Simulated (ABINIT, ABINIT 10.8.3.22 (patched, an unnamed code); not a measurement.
# WN2 (P-6m2): changed settings of a GW run in ABINIT

What do changed inputs do to GW on WN2 (P-6m2)?

Calculated with ABINIT 10.8.3.22 (patched build); LDA and many-body steps on it, plane waves.

**1. The starting structure**

The structure is hexagonal, space group P-6m2 (No. 187). Conventional cell: a = 2.916 Å, b = 2.916 Å, c = 3.901 Å, α = 90.00°, β = 90.00°, γ = 120.00°. W has 6 N at 2.09 Å nearest. Nearest to N lie 1 N at 1.42 Å and 3 W at 2.09 Å. Farther neighbours and most contacts between anions are not listed.

Coordinates:

```cif
data_structure
_symmetry_space_group_name_H-M 'P 1'
_symmetry_Int_Tables_number 1
_cell_length_a 2.9164
_cell_length_b 2.9164
_cell_length_c 3.9011
_cell_angle_alpha 90.000
_cell_angle_beta 90.000
_cell_angle_gamma 120.000
_cell_volume 28.74
loop_
_atom_site_label
_atom_site_type_symbol
_atom_site_fract_x
_atom_site_fract_y
_atom_site_fract_z
_atom_site_occupancy
W1 W 0.66667 0.33333 0.50000 1
N2 N 0.00000 0.00000 0.81825 1
N3 N 0.00000 0.00000 0.18175 1
```

The cell and positions are those that the Materials Project relaxed with its own functionals (PBE, PBE+U or r2SCAN), kept fixed. Spin-orbit coupling is left out unless a step names it.

**2. Screening, 3×3×4 mesh, 31 bands, screening to 114.3 eV**

This step: ABINIT 10.8.3.22 (patched build); RPA screening on LDA, plane waves, norm-conserving pseudopotentials.

The RPA dielectric matrix is built and inverted for each q.

Input file run.abi:

```
acell 3*1.0 Angstrom
rprim 
  2.916411721865 -0.000000000017 0.000000000000
  -1.458205860918 2.525686639039 0.000000000000
  0.000000000000 0.000000000000 3.901108730000
ntypat 2
znucl 74 7
natom 3
typat 1 2 2
xred 
  0.666666666667 0.333333333333 0.500000000000
  0.000000000000 -0.000000000000 0.818249040000
  0.000000000000 -0.000000000000 0.181750960000
pp_dirpath "pseudos"
pseudos "W.upf, N.upf"
ecut 36
ngkpt 3 3 4
nshiftk 1
shiftk 0 0 0
kptopt 1
chksymbreak 0
istwfk *1
occopt 1
irdwfk 1
optdriver 3
nband 31
ecuteps 4.2
inclvkb 2
awtr 1
symchi 1
indata_prefix "in"
outdata_prefix "out"
tmpdata_prefix "tmp"
```

Command:

```console
$ abinit run.abi > log
```

What it wrote:

```text
.Version 10.8.3.22 of ABINIT. v10.8.2 released Aug 2026.

 Symmetries : space group P-6 m 2 (#187); Bravais hP (primitive hexag.)
[... echo of the input left out ...]
== DATASET  1 ==================================================================
-   mpi_nproc: 1, omp_nthreads: -1 (-1 if OMP is not activated)

--- !DatasetInfo
iteration_state: {dtset: 1, }
dimensions: {natom: 3, nkpt: 9, mband: 31, nsppol: 1, nspinor: 1, nspden: 1, mpw: 2041, }
cutoff_energies: {ecut:  36.0, pawecutdg:  -1.0, }
electrons: {nelect:   2.40000000E+01, charge:   0.00000000E+00, occopt:   1.00000000E+00, tsmear:   1.00000000E-02, }

 SCREENING: Calculation of the susceptibility and dielectric matrices

 Based on a program developped by R.W. Godby, V. Olevano, G. Onida, and L. Reining.
 Incorporated in ABINIT by V. Olevano, G.-M. Rignanese, and M. Torrent.
.Using double precision arithmetic ; gwpc =  8

[... cell and pseudopotentials left out ...]
--------------------------------------------------------------------------------

 ==== K-mesh for the wavefunctions ====
 Number of points in the irreducible wedge :     9
[... list of points left out ...]
 Together with 12 symmetry operations and time-reversal symmetry
 yields    36 points in the full Brillouin Zone.

 ==== Q-mesh for the screening function ====
 Number of points in the irreducible wedge :     9
[... list of points left out ...]
 Together with 12 symmetry operations and time-reversal symmetry
 yields    36 points in the full Brillouin Zone.

 setmesh: FFT mesh size selected  =    18x   18x   27
          total number of points  =         8748

 vcoul_init : cutoff-mode = AUXILIARY_FUNCTION
 q-points for optical limit:   1
     1)      0.000010    0.000020    0.000030

- screening: taking advantage of time-reversal symmetry
- Maximum band index for partially occupied states nbvw = 12
- Remaining bands to be divided among processors   nbcw = 19
- Number of bands treated by each node ~19

 Number of electrons calculated from density =   24.0000; Expected =   24.0000
 average of density, n =  0.123765
 r_s =    1.2448
 omega_plasma =   33.9355 [eV]

 calculating chi0 at frequencies [eV] :
  1    0.000000E+00    0.000000E+00
  2    0.000000E+00    3.393554E+01

--------------------------------------------------------------------------------
  q-point number  1        q = ( 0.000000, 0.000000, 0.000000) [r.l.u.]
--------------------------------------------------------------------------------
[... chi0 elements left out ...]
 For q-point:  0.000010 0.000020 0.000030
  dielectric constant =  17.0061
  dielectric constant without local fields =  18.5633

  Average fulfillment of the sum rule on Im[epsilon] for q-point    1 :     38.05  [%]
[... wings left out ...]
  q-point number  2        q = ( 0.333333, 0.000000, 0.000000) [r.l.u.]
--------------------------------------------------------------------------------
[... chi0 elements left out ...]
  Average fulfillment of the sum rule on Im[epsilon] for q-point    2 :     57.15  [%]

 [... 7 further q-points ...]
```

The job ended after 8.2 s (1 MPI rank of Arm Neoverse V1, shared host; peak memory 0.12 GiB).

This step gave:

* ε∞ with local fields, on this mesh, along the program's q direction: 17.01
* the same without local fields: 18.56
* plasma frequency: 33.94 eV
* plane waves in the screening matrix: 97

Local fields lower ε∞ by 8 %. On a Γ-centred mesh this coarse the value itself is usually too large, while a short band sum pulls it down.

**3. Base**

The self-energy is evaluated for the states that the input lists, and the levels follow from it, in one-shot runs by the linearised quasiparticle equation.

This step: G0W0 on LDA, plane waves, norm-conserving pseudopotentials.

run.abi: that of step 2 with these lines changed.

```diff
@@ -24,8 +24,19 @@
 irdwfk 1
-optdriver 3
+optdriver 4
 nband 31
+gwcalctyp 0
+ecutsigx 36
+symsigma 1
+nkptgw 3
+kptgw 
+  0.3333333333 0.3333333333 0.5000000000
+  0.3333333333 0.3333333333 0.0000000000
+  0.0000000000 0.0000000000 0.0000000000
+bdgw 
+  11 14
+  11 14
+  10 14
 ecuteps 4.2
-inclvkb 2
-awtr 1
-symchi 1
+irdscr 1
+ppmodel 1
 indata_prefix "in"
```

Command:

```console
$ abinit run.abi > log
```

What it wrote:

```text
.Version 10.8.3.22 of ABINIT. v10.8.2 released Aug 2026.

 Symmetries : space group P-6 m 2 (#187); Bravais hP (primitive hexag.)
[... echo of the input left out ...]
== DATASET  1 ==================================================================
-   mpi_nproc: 1, omp_nthreads: -1 (-1 if OMP is not activated)

--- !DatasetInfo
iteration_state: {dtset: 1, }
dimensions: {natom: 3, nkpt: 9, mband: 31, nsppol: 1, nspinor: 1, nspden: 1, mpw: 2041, }
cutoff_energies: {ecut:  36.0, pawecutdg:  -1.0, }
electrons: {nelect:   2.40000000E+01, charge:   0.00000000E+00, occopt:   1.00000000E+00, tsmear:   1.00000000E-02, }

 SIGMA: Calculation of the GW corrections

 Based on a program developped by R.W. Godby, V. Olevano, G. Onida, and L. Reining.
 Incorporated in ABINIT by V. Olevano, G.-M. Rignanese, and M. Torrent.
.Using double precision arithmetic ; gwpc =  8

[... cell and pseudopotentials left out ...]
--------------------------------------------------------------------------------

 ==== K-mesh for the wavefunctions ====
 Number of points in the irreducible wedge :     9
[... list of points left out ...]
 Together with 12 symmetry operations and time-reversal symmetry
 yields    36 points in the full Brillouin Zone.

 ==== Q-mesh for screening function ====
 Number of points in the irreducible wedge :     9
[... list of points left out ...]
 Together with 12 symmetry operations and time-reversal symmetry
 yields    36 points in the full Brillouin Zone.

 vcoul_init : cutoff-mode = AUXILIARY_FUNCTION
 q-points for optical limit:   1
     1)      0.000010    0.000020    0.000030
 setmesh: FFT mesh size selected  =    25x   25x   40
          total number of points  =        25000

 Number of electrons calculated from density =   24.0000; Expected =   24.0000
 average of density, n =  0.123765
 r_s =    1.2448
 omega_plasma =   33.9355 [eV]

 === KS Band Gaps ===
  >>>> For spin  1
   Minimum direct gap =   1.6519 [eV], located at k-point      :   0.3333  0.3333  0.5000
   Fundamental gap    =   1.2604 [eV], Top of valence bands at :   0.3333  0.3333  0.5000
                                       Bottom of conduction at :   0.3333  0.3333  0.0000
 SIGMA fundamental parameters:
 PLASMON POLE MODEL  1
 number of plane-waves for SigmaX                 2041
 number of plane-waves for SigmaC and W             97
 number of plane-waves for wavefunctions          2041
 number of bands                                    31
 number of independent spin polarizations            1
 number of spinorial components                      1
 number of k-points in IBZ                           9
 number of q-points in IBZ                           9
 number of symmetry operations                      12
 number of k-points in BZ                           36
 number of q-points in BZ                           36
 number of frequencies for dSigma/dE                 9
 frequency step for dSigma/dE [eV]                0.25
 number of omega for Sigma on real axis              0
 max omega for Sigma on real axis  [eV]           0.00
 zcut for avoiding poles [eV]                     0.10

 EPSILON^-1 parameters (SCR file):
 dimension of the eps^-1 matrix on file             97
 dimension of the eps^-1 matrix used                97
 number of plane-waves for wavefunctions          2041
 number of bands                                    31
 number of q-points in IBZ                           9
 number of frequencies                               2
 number of real frequencies                          1
 number of imag frequencies                          1

 matrix elements of self-energy operator (all in [eV])

 Perturbative Calculation

--- !SelfEnergy_ee
iteration_state: {dtset: 1, }
kpoint     : [   0.333,    0.333,    0.500, ]
spin       : 1
KS_gap     :    1.652
QP_gap     :    2.063
Delta_QP_KS:    0.411
data: !SigmaeeData |
     Band     E0 <VxcDFT>   SigX SigC(E0)      Z dSigC/dE  Sig(E)    E-E0       E
       11  10.580 -15.275 -17.954   3.368   0.812  -0.232 -14.716   0.559  11.139
       12  14.224 -17.990 -18.782   2.222   0.810  -0.234 -16.832   1.158  15.382
       13  15.875 -17.786 -12.303  -3.559   0.816  -0.226 -16.217   1.569  17.445
       14  16.050 -17.592 -12.518  -2.988   0.819  -0.221 -15.884   1.708  17.759

--- !SelfEnergy_ee
iteration_state: {dtset: 1, }
kpoint     : [   0.333,    0.333,    0.000, ]
spin       : 1
KS_gap     :    2.046
QP_gap     :    2.841
Delta_QP_KS:    0.796
data: !SigmaeeData |
     Band     E0 <VxcDFT>   SigX SigC(E0)      Z dSigC/dE  Sig(E)    E-E0       E
       11  12.821 -16.371 -17.254   2.115   0.819  -0.221 -15.362   1.009  13.830
       12  13.438 -17.775 -20.404   3.698   0.800  -0.250 -16.920   0.855  14.293
[...]
--- !SelfEnergy_ee
iteration_state: {dtset: 1, }
kpoint     : [   0.000,    0.000,    0.000, ]
spin       : 1
KS_gap     :    2.511
QP_gap     :    3.170
Delta_QP_KS:    0.659
data: !SigmaeeData |
     Band     E0 <VxcDFT>   SigX SigC(E0)      Z dSigC/dE  Sig(E)    E-E0       E
[...]
12  13.045 -16.557 -17.248   1.988   0.819  -0.220 -15.494   1.063  14.108
       13  15.556 -17.597 -12.717  -2.771   0.817  -0.225 -15.875   1.722  17.278
       14  15.556 -17.597 -12.717  -2.771   0.817  -0.225 -15.875   1.722  17.278

== END DATASET(S) ==============================================================
================================================================================

 -outvars: echo values of variables after computation  --------
           etotal      0.0000000000E+00
            nband          31
             nkpt           9
          spgroup         187
 [... the other variables as echoed above ...]

 Calculation completed.
```

Wall time 4.9 s (1 MPI rank); peak memory 0.13 GiB.

Numbers from this step:

```
G0W0 gap on the points computed              : 1.753 eV
starting gap on the mesh                     : 1.260 eV
k of the valence top                         : 0.3333, 0.3333, 0.5
k of the conduction bottom                   : 0.3333, 0.3333, 0
Z at the valence top                         : 0.81
Z at the conduction bottom                   : 0.819
least direct G0W0 gap on the computed points : 2.063 eV
```

The gap on the mesh goes from 1.26 eV to 1.75 eV, a correction of +0.49 eV.

(Part 1 of 2 ends here.)

[Paths, hosts, dates, memory and timing lines, banners, echoed tables and standing remarks are left out of the program output.]

[Logs are printed without paths, hosts, clocks, repeated set-up lines and the standing remarks that a program may print on its own settings, such as how far it seeks lower states.]

[Runs of the session that timed out or met a known fault of the program may be left out.]

[Hosts, paths, dates, database ids (printed as entryN), source tags and the programs' standing remarks are cut or masked in the printed files.]

[G0W0 gaps are taken among the corrected bands and points alone; a level outside them can change the order at an edge.]

[Where the unnamed code stands beside ABINIT at settings called matched, ABINIT's density can come from a denser mesh and the files from another edition; pairs whose starting gaps differed by over 0.03 eV were left out, so agreement reads better than it is.]
